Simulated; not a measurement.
## Optical response of CaS (Oldhamite)

Wanted: where CaS (Oldhamite) starts to absorb, how strongly, and its refractive index. The cell comes from an older database entry, whose edges can differ from later determinations, mostly by under a per cent.

Method: DFT, PBE, plane-wave PAW, default files, scalar-relativistic, independent-particle optical response without local fields.

The database entry behind the starting cell differs from later determinations by our own check (0.1 to 0.3 % short, probably kX units), so it need not match the best structure at ambient conditions.

## Step 1: The starting structure

Symmetry: Fm-3m, No. 225, cubic system. Conventional cell: a = 5.686 Å, b = 5.686 Å, c = 5.686 Å, α = 90.00°, β = 90.00°, γ = 90.00°. Nearest to Ca lie 6 S at 2.84 Å. Nearest to S lie 6 Ca at 2.84 Å. Farther neighbours and most contacts between anions are not listed.

## Step 2: Ground state and bands

First the ground state: is it a metal or has it a gap?

This step: DFT, PBE, plane-wave PAW, default files, scalar-relativistic, ground state.

File input.yaml:

```yaml
crystal:
  lattice:
    - [0.0, 2.843, 2.843]
    - [2.843, 0.0, 2.843]
    - [2.843, 2.843, 0.0]
  atoms:
    - { symbol: Ca, position: [0.0, 0.0, 0.0] }
    - { symbol: S, position: [0.5, 0.5, 0.5] }
kpoints:
  mp_grid: { grid: [7, 7, 7] }
  band_path:
    path:
      - [[0.0, 0.0, 0.0], [0.5, 0.0, 0.5], [0.5, 0.25, 0.75], [0.375, 0.375, 0.75], [0.0, 0.0, 0.0], [0.5, 0.5, 0.5], [0.625, 0.25, 0.625], [0.5, 0.25, 0.75], [0.5, 0.5, 0.5], [0.375, 0.375, 0.75]]
      - [[0.625, 0.25, 0.625], [0.5, 0.0, 0.5]]
    npoints: 6
scf:
  occupations: { method: fermi_dirac, width: 0.05 }
  n_extra_bands: 6
hamiltonian:
  xc: pbe
  pseudopotentials: { kind: paw }
output:
  forces: true
  stress: true
  populations: true
  write_bands: true
  write_density: true
  write_potential: true
  elf: true
  volumetric_format: npy
```

On the command line:

```bash
$ dft run input.yaml --threads 4 --pin off --max-ram 8192MiB --backend cpu --events-out ev --progress --plain --runs-dir out
```

Numbers of over 12 decimals in the logs are rounded to 6 here.

Output:

```text
scf.n_extra_bands = 6 over 8 filled bands (N_el = 16.0): the run solves 14 bands
Engine: dft, aarch64-unknown-linux-gnu
Pseudopotentials: kind: paw
Pseudopotential: Ca, paw, valence charge 10, recommended cutoff 420 eV (normal), Ca.paw
Pseudopotential: S, paw, valence charge 6, recommended cutoff 420 eV (normal), S.paw
Functional definition: PBE
  parameter kappa = 0.804
  parameter beta = 0.066725
  exchange = pbe_x(kappa = kappa, mu = beta*pi^2/3)
  correlation = pbe_c(beta = beta)
Crystal: 2 atoms, lattice volume = 45.958 Å³
Basis set: ecut = 420 eV, 893 PW (Γ), exchange–correlation on 54×54×54 points (8 copies of the dense FFT grid, shifted against one another)
Bands: 14, of which v1, the nominal top of the filled ones, is band 8 counted from 1 (7 counted from 0)
Symmetry: 48 space group operations
Space group: Fm-3m (ITA 225), of the structure as read, at distance tolerance 3.6e-5 Å
k-points: 20 of 343
Non-local potential: Ca, projectors of the file, l = 0: 3, l = 1: 2, l = 2: 2
Non-local potential: S, projectors of the file, l = 0: 2, l = 1: 2, l = 2: 2
PAW form: soft (Blöchl's): semilocal exchange-correlation on the pseudo side does not see the compensation charge
PAW one-centre angular grid: Ca, 110 points (default); XC on 64 Gauss nodes
PAW one-centre angular grid: S, 110 points (default); XC on 64 Gauss nodes
Initial density: superposition of atomic densities (neutral atoms: chi_scale 0, normalization atom), corrected by the library's trained network
Initial wavefunctions: pseudopotential atomic-orbital guess
Functional: x = pbe(κ = 0.804, μ = 0.219515), c = pbe(β = 0.066725)
SCF iter   1: F=—  HF=-2723.260420 eV  |F-HF|=—  |Δ(HF+E_count)|=         —  Δρ=3.57e-4  dr2=4.09e-5  ethr=1.77e-3  ⟨swp⟩=7.8  Hψ=1936  notcnv=0  defer=2
preconditioner: auto → none  [insulator: Δε(μ)=2.412 eV  Ē_g=16.912 eV  σ=0.050 eV  W_gap=1.00  n_scr=14 (ndim 8)  ℏωp=20.5 eV  f_vac=0.000  D(μ)=0.00/eV (n_scr^D=0)  ε∞_Penn≈2.5]
SCF iter   2: F=—  HF=-2723.260441 eV  |F-HF|=—  |Δ(HF+E_count)|=   2.07e-5  Δρ=3.87e-4  dr2=1.18e-4  ethr=2.55e-7  ⟨swp⟩=3.0  Hψ=650  notcnv=0  defer=7
SCF iter   3: F=—  HF=-2723.260420 eV  |F-HF|=—  |Δ(HF+E_count)|=   2.10e-5  Δρ=1.65e-4  dr2=1.62e-5  ethr=2.55e-7  ⟨swp⟩=2.3  Hψ=352  notcnv=0  defer=7
SCF iter   4: F=—  HF=-2723.260436 eV  |F-HF|=—  |Δ(HF+E_count)|=   1.54e-5  Δρ=4.02e-5  dr2=8.20e-7  ethr=1.02e-7  ⟨swp⟩=2.0  Hψ=390  notcnv=0  defer=7
SCF iter   5: F=—  HF=-2723.260436 eV  |F-HF|=—  |Δ(HF+E_count)|=   5.58e-7  Δρ=2.66e-5  dr2=6.00e-7  ethr=5.13e-9  ⟨swp⟩=2.0  Hψ=403  notcnv=0  defer=7
SCF iter   6: F=—  HF=-2723.260436 eV  |F-HF|=—  |Δ(HF+E_count)|=   1.56e-7  Δρ=1.16e-5  dr2=1.17e-7  ethr=3.75e-9  ⟨swp⟩=2.0  Hψ=295  notcnv=0  defer=7
SCF iter   7: F=-2723.260436 eV  HF=-2723.260436 eV  |F-HF|=4.68e-9  |Δ(HF+E_count)|=   3.89e-8  Δρ=2.48e-6  dr2=5.38e-9  ethr=6.25e-10  ⟨swp⟩=10.9  Hψ=1627  notcnv=0
SCF 1 converged in 7 iterations: F = -2723.260436 eV  dr2 = 5.38e-9
  greatest PAW one-centre occupation: 0.995 electrons in one spin orbital (limit 2), on the Ca atom at site 0 (counted from 0), in its partial waves of l = 0
NSCF: frozen V_eff on 62 k-points
SCF converged after 7 iterations
Free energy (F): -2723.260436 eV
Harris-Foulkes:  -2723.260436 eV  (|F-HF|=4.68e-9)
Internal energy: -2723.260436 eV  (E = F + TS)
E sigma→0 (E₀):  -2723.260436 eV
Fermi energy:    7.210772 eV
--- Per-component energies (eV) ---
  E_band       = -133.792748
  E_kinetic    = 386.705060
  E_local      = -821.692460  (includes V_loc(G=0)·N_el)
  E_nonlocal   = 91.688848
  E_hartree    = 269.948764
  E_xc         = -236.099704
  E_vxc        = -260.926534  (∫ρ·V_xc dr)
  E_paw        = -1458.676848  (= ΣΔE_a)
  E_vpaw       = -69.466071  (= ΣTr[D̂ρ^β])
  E_aug_tail   = -0.000004  (compensation charges beyond the density's cutoff)
  E_ewald      = -955.134092
  E_smearing   = -0.000000  (= −TS)
  E_closure    = 0.000000  (closes the sum)
  Σ components = -2723.260436   (vs F -2723.260436, Δ=0.00e0)
--- Forces (eV/Å), atoms counted from 1 ---
  atom   1  Ca    -0.00000000     0.00000000     0.00000000
  atom   2  S      0.00000000    -0.00000000     0.00000000
  max |Σ_I F_I| component: 8.74e-30 eV/Å
--- Stress (GPa, compression-positive) ---
        0.796871      -0.000000       0.000000
        0.000000       0.796871       0.000000
        0.000000      -0.000000       0.796871
  P = ⅓ Tr σ = 0.7969 GPa (7.969 kbar)
--- Band table (eV; the first three rows and the last of 20) ---
  k-point 0: bands = [... 4 lower, -5.3172, 6.0181, 6.0181, 6.0181, 10.1814, 10.1814, 10.1814, 10.2022, ... 2 higher]
  k-point 1: bands = [... 4 lower, -5.1773, 5.1957, 5.7330, 5.7330, 10.1849, 10.4751, 10.4751, 11.1618, ... 2 higher]
  k-point 2: bands = [... 4 lower, -4.8424, 3.8821, 5.2271, 5.2271, 10.3965, 11.2043, 11.2043, 12.5425, ... 2 higher]
  k-point 19: bands = [... 4 lower, -4.5684, 4.0559, 4.1335, 4.7290, 10.4250, 11.3768, 12.2120, 12.5516, ... 2 higher]
--- Löwdin populations: 2 sites ---
  site symbol       q [e]
     0     Ca      8.4336
     1      S      7.2913
  spilling = 0.017189 (of n_electrons = 16.000000)
```

The job ended after 1.1 s (4 threads of Arm Neoverse V2, shared host; peak memory 0.29 GiB; 2.2 s of CPU time).

Read-outs, printed or worked out from the files:

```
free energy                  : -2723.2604 eV
Fermi energy                 : 7.211 eV
gap by band count            : 2.418 eV
electrons                    : 16
symmetry operations          : 48
pressure                     : 0.7969 GPa
gap on the k-mesh            : 2.418 eV
volume                       : 45.96 Å³
gap on the path              : 2.351 eV
least direct gap on the path : 3.161 eV
```

There is a gap, 2.35 eV on the path, so no carriers' term is needed. The cell is left with a pressure of 0.8 GPa, as it stands unrelaxed at this level.

The electronic bands at the labelled points (eV, zero at the Fermi level; v1 is the highest filled band, c1 the lowest empty one):

```
    point      v4     v3     v2     v1    c1    c2    c3    c4
        Γ  -12.53  -1.19  -1.19  -1.19  2.97  2.97  2.97  2.99
  halfway  -12.12  -3.16  -1.73  -1.73  1.91  3.96  4.02  4.71
        X  -11.90  -3.48  -2.00  -2.00  1.16  4.41  4.85  5.60
  halfway  -11.84  -3.36  -2.40  -2.40  1.97  4.64  5.13  5.41
        W  -11.78  -2.98  -2.98  -2.75  3.64  3.64  4.81  5.25
  halfway  -11.79  -3.17  -3.01  -2.43  2.83  4.50  4.98  5.30
        K  -11.80  -3.24  -3.07  -2.22  2.49  5.12  5.24  5.25
  halfway  -12.02  -3.30  -2.09  -2.08  3.44  3.77  4.06  4.65
        Γ  -12.53  -1.19  -1.19  -1.19  2.97  2.97  2.97  2.99
  halfway  -12.14  -3.02  -1.86  -1.86  3.10  3.78  3.78  4.99
        L  -11.71  -4.30  -2.35  -2.35  4.03  4.88  5.02  5.02
  halfway  -11.74  -3.94  -2.65  -2.32  3.65  4.59  5.01  5.62
        U  -11.80  -3.24  -3.07  -2.22  2.49  5.12  5.24  5.25
  halfway  -11.79  -3.17  -3.01  -2.43  2.83  4.50  4.98  5.30
        W  -11.78  -2.98  -2.98  -2.75  3.64  3.64  4.81  5.25
  halfway  -11.75  -3.83  -2.69  -2.36  3.79  4.12  5.26  5.58
        L  -11.71  -4.30  -2.35  -2.35  4.03  4.88  5.02  5.02
  halfway  -11.74  -3.94  -2.65  -2.32  3.65  4.59  5.01  5.62
        K  -11.80  -3.24  -3.07  -2.22  2.49  5.12  5.24  5.25
jump to U  -11.80  -3.24  -3.07  -2.22  2.49  5.12  5.24  5.25
  halfway  -11.87  -3.42  -2.38  -2.07  1.57  4.68  5.21  5.49
        X  -11.90  -3.48  -2.00  -2.00  1.16  4.41  4.85  5.60
```

The electronic bands as a text plot (rows in eV, shown from -9.2 to 3.6 only):

```
    3.3 |++          ++      +++++++++++     +   +          +
    2.8 |++            ++       ++++++        + +
    2.2 |  ++       +    +                     +             ++
    1.7 |    +++   +                                           +
    1.2 |       +++                                             +
    0.6 |
    0.1 |
   -0.4 |
   -1.0 |*                        *
   -1.5 | ****                 *** ***
   -2.0 |     ******    **   **     ****      **             ****
   -2.5 |  **       ****  ***  *        ******  *************  *
   -3.1 |    *      *******  **       *      ********       ***
   -3.6 |     ******      ***          *     **     **      *  **
   -4.1 |                               *****         ******
   -4.7 |
   -5.2 |
   -5.7 |
   -6.3 |
   -6.8 |
   -7.3 |
   -7.9 |
   -8.4 |
   -8.9 |
         Γ       X    W  K        Γ      L     U  W     L   K|U X
```

Electrostatic potential energy in the ac plane of the conventional cell at fractional y = 0.000, with atoms of Ca and S within 0.2 Å of it. With pseudopotentials it is smooth inside the atoms' cores, unlike the true potential.

Ten even steps from '_' (-55 eV) to '@' (10 eV), each cell a mean:
```
__::**%%@@%%++======##@@@@%%==__
--++%%@@@@@@##++==**%%@@@@%%**==
##%%@@@@@@@@@@%%%%@@@@@@@@@@%%%%
@@@@@@@@@@@@@@@@@@@@@@@@@@@@@@@@
@@@@@@@@@@@@@@%%%%@@@@@@@@@@@@@@
**%%@@@@@@@@%%****##%%@@@@@@%%##
====%%@@@@%%++::..--##@@@@@@**==
++==**@@@@##--____..**%%@@%%====
====##@@@@%%==____::**%%@@%%++==
==**%%@@@@%%**==--++%%@@@@@@##++
%%@@@@@@@@@@%%%%##%%@@@@@@@@@@%%
@@@@@@@@@@@@@@@@@@@@@@@@@@@@@@@@
%%@@@@@@@@@@@@@@@@@@@@@@@@@@@@%%
**##%%@@@@@@%%##**%%@@@@@@@@%%**
..--##@@@@@@**======%%@@@@%%++::
__..**%%@@%%====++==**@@@@##--__
```

ELF in the ac plane of the conventional cell at fractional y = 0.000, with atoms of Ca and S within 0.2 Å of it. It is the smooth field of the valence electrons, not physical close to the nuclei.

Values, 16 rows by 16 columns, each cell a mean:
```
0.82 0.85 0.60 0.16 0.48 0.83 0.79 0.40 0.26 0.66 0.85 0.70 0.23 0.35 0.79 0.83
0.82 0.72 0.34 0.10 0.43 0.78 0.85 0.79 0.77 0.84 0.84 0.65 0.19 0.17 0.58 0.79
0.39 0.25 0.07 0.06 0.29 0.63 0.78 0.83 0.83 0.81 0.73 0.46 0.13 0.05 0.17 0.35
0.23 0.21 0.17 0.10 0.13 0.29 0.43 0.48 0.49 0.46 0.37 0.18 0.09 0.13 0.19 0.23
0.71 0.68 0.57 0.32 0.10 0.06 0.10 0.16 0.18 0.13 0.07 0.06 0.18 0.46 0.65 0.70
0.84 0.85 0.79 0.57 0.17 0.07 0.34 0.60 0.65 0.49 0.19 0.07 0.37 0.73 0.84 0.85
0.55 0.76 0.85 0.68 0.21 0.25 0.72 0.85 0.84 0.81 0.49 0.13 0.46 0.81 0.84 0.66
0.10 0.55 0.84 0.71 0.23 0.39 0.82 0.82 0.78 0.84 0.65 0.18 0.49 0.83 0.77 0.26
0.26 0.66 0.85 0.70 0.23 0.35 0.79 0.83 0.82 0.85 0.60 0.16 0.48 0.83 0.79 0.40
0.77 0.84 0.84 0.65 0.19 0.17 0.58 0.79 0.82 0.72 0.34 0.10 0.43 0.78 0.85 0.79
0.83 0.81 0.73 0.46 0.13 0.05 0.17 0.35 0.39 0.25 0.07 0.06 0.29 0.63 0.78 0.83
0.49 0.46 0.37 0.18 0.09 0.13 0.19 0.23 0.23 0.21 0.17 0.10 0.13 0.29 0.43 0.48
0.18 0.13 0.07 0.06 0.18 0.46 0.65 0.70 0.71 0.68 0.57 0.32 0.10 0.06 0.10 0.16
0.65 0.49 0.19 0.07 0.37 0.73 0.84 0.85 0.84 0.85 0.79 0.57 0.17 0.07 0.34 0.60
0.84 0.81 0.49 0.13 0.46 0.81 0.84 0.66 0.55 0.76 0.85 0.68 0.21 0.25 0.72 0.85
0.78 0.84 0.65 0.18 0.49 0.83 0.77 0.26 0.10 0.55 0.84 0.71 0.23 0.39 0.82 0.82
```

(Part 1 of 2 ends here.)

[Logs are printed without paths, hosts, clocks, repeated set-up lines and the standing remarks that a program may print on its own settings, such as how far it seeks lower states.]

[Hosts, paths, dates, database ids (printed as entryN), source tags and the programs' standing remarks are cut or masked in the printed files.]
